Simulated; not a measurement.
In doubt: masses and optical values from hybrid runs of this build are listed as unsure (in some of the runs), which bears on the screening that GW takes from such a start.

SiO2 (I-42d), computed twice by G0W0.

```xyz
6
Lattice="-2.3740 2.3740 3.7440 2.3740 -2.3740 3.7440 2.3740 2.3740 -3.7440" Properties=species:S:1:pos:R:3 pbc="T T T"
Si    0.0000    0.0000    0.0000
Si    0.0000    2.3740    1.8720
O     1.1870    2.9599    2.8080
O     0.5858    1.1870    0.9360
O    -1.1870    1.7882    2.8080
O    -0.5858    3.5611    0.9360
```

The cell and positions come from the Crystallography Open Database and are kept as given unless a step says otherwise.

The first (start LDA, 4×4×4 mesh, 352 empty bands, screening to 150 eV, PAW set soft_1 files; 1 × NVIDIA H100 80GB HBM3 (shared by 6 runs) with 3 threads of AMD EPYC 7R13 (Zen 3), shared host) gave, on its mesh: starting gap 5.82 eV, G0W0 gap 9.05 eV, RPA ε∞ (mean) 2.26, 68 s.

**Question.** The second changes start from LDA to Hartree-Fock. What does it give?

It gave: starting gap 16.40 eV, G0W0 gap 11.97 eV, RPA ε∞ (mean) 1.57, 56 s. The G0W0 gap moves by +2.92 eV, +10.58 eV from the start and −7.66 eV from the correction. Σc changes by −1.72 eV at the valence top and +1.24 eV at the conduction bottom, and Σx − Vxc between them by −10.62 eV.

Limits: not at the basis limit.

[Paths, hosts, dates, memory and timing lines, banners, echoed tables and standing remarks are left out of the program output.]

[Logs are printed without paths, hosts, clocks, repeated set-up lines and the standing remarks that a program may print on its own settings, such as how far it seeks lower states.]

[Runs of the session that timed out or met a known fault of the program may be left out.]

[Cells called generated may have been cut or substituted from an entry of the Crystallography Open Database or the Materials Project.]

[Hosts, paths, dates, database ids (printed as entryN), source tags and the programs' standing remarks are cut or masked in the printed files.]
